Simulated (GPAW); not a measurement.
Consider K2S (Cmcm).

```xyz
6
Lattice="2.5470 -4.3858 0.0000 2.5470 4.3858 0.0000 0.0000 0.0000 6.5294" Properties=species:S:1:pos:R:3 pbc="T T T"
K     0.0000    0.0000    3.2647
K     0.0000    0.0000    0.0000
K     2.5470   -1.3771    4.8971
K     2.5470    1.3771    1.6323
S     2.5470    1.3947    4.8971
S     2.5470   -1.3947    1.6323
```

Absorber: atom 5, with 1 K at 2.77 Å, 2 K at 3.02 Å, 6 K at 3.26 to 3.33 Å and 2 K at 3.41 Å (11-fold, site symmetry m2m). Method: GPAW, RPBE, full core hole (charged cell), 18-atom cell with 8.3 Å between holes, 3×3×3 k points, dipole transitions, Gaussian full width 0.9 eV up to 4 eV, rising linearly to 3.5 eV at 25 eV.

Q: Predict the near-edge structure at the S K edge.

Main maxima up to 24 eV above the zero (height): 3.6 eV (1.98), 6.3 eV (1.42) and 19.2 eV (1.25). A K edge sees empty p states on the absorber. The total-energy difference plus the lowest empty eigenvalue puts the zero at 2484.01 eV. One term is added: -16.94 eV, since the hole is spin-paired here and a spin-polarised one costs that much less in the free atom (computed apart). The photon energy is then 2467.07 eV. The functional and the charged cell's background leave an error of a few eV in such absolute values.

The S K spectrum (energy from the lowest empty level; intensity scaled to a mean of 1 over the first 20 eV; polarised curves are means over the symmetry-equivalent atoms):

```tsv
E (eV)	isotropic	ε ∥ x	ε ∥ y	ε ∥ z
-2.0	0.00	0.00	0.00	0.00
-1.0	0.00	0.00	0.00	0.00
0.0	0.02	0.02	0.03	0.00
1.0	0.44	0.55	0.62	0.14
2.0	1.21	1.22	1.06	1.36
3.0	1.70	1.59	1.38	2.12
4.0	1.85	1.98	1.50	2.07
5.0	1.34	1.25	0.88	1.88
6.0	1.37	1.76	1.44	0.90
7.0	1.09	1.10	1.71	0.46
8.0	0.61	0.50	0.96	0.36
9.0	0.49	0.42	0.56	0.49
10.0	0.48	0.42	0.52	0.48
11.0	0.56	0.53	0.59	0.57
12.0	0.75	0.75	0.84	0.65
13.0	0.87	0.86	0.95	0.80
14.0	0.95	0.91	0.93	1.00
15.0	1.04	0.95	0.97	1.19
16.0	1.08	1.00	0.95	1.28
17.0	1.09	1.15	0.91	1.22
18.0	1.17	1.34	0.99	1.17
19.0	1.25	1.37	1.12	1.26
20.0	1.20	1.20	1.11	1.29
21.0	1.05	1.01	1.02	1.13
22.0	0.94	0.92	0.97	0.93
23.0	0.88	0.87	0.96	0.82
24.0	0.85	0.84	0.93	0.77
25.0	0.83	0.84	0.93	0.73
26.0	0.84	0.87	0.96	0.69
27.0	0.86	0.89	1.01	0.68
28.0	0.87	0.87	1.03	0.70
```

The mesh is coarse (0.30 Å⁻¹ between points), so small maxima may be mesh ripples. Lifetime broadening is put in by hand, and intensities beyond about 20 eV depend on it and on the partial waves. The structure is a published determination, not relaxed.

Run times and hardware (GPAW, RPBE, K2S, cutoff 430 eV), all on 4 MPI ranks of Arm Neoverse V2, shared host:

| run | atoms | k-mesh | spectrum's k-mesh | empty bands | core hole | wall time |
| --- | --- | --- | --- | --- | --- | --- |
| SCF | 6 | 6×6×4 | – | – | – | 18 s |
| core-level spectrum | 18 | 3×3×3 | 3×3×3 | 262 | FCH | 10 min |

[Banner, clock and machine lines of the logs are left out without a mark of their own.]

[Logs are printed without paths, hosts, clocks, repeated set-up lines and the standing remarks that a program may print on its own settings, such as how far it seeks lower states.]

[Hosts, paths, dates, database ids (printed as entryN), source tags and the programs' standing remarks are cut or masked in the printed files.]

[Lists of maxima count a maximum above −3 eV only where it reaches 4 % of the highest in the window and stands out from its surroundings by 2 % of it (1.5 % where it reaches 55 %); shoulders and weaker maxima are passed over, and of the rest the first, up to two pre-edge ones and the few strongest are named.]
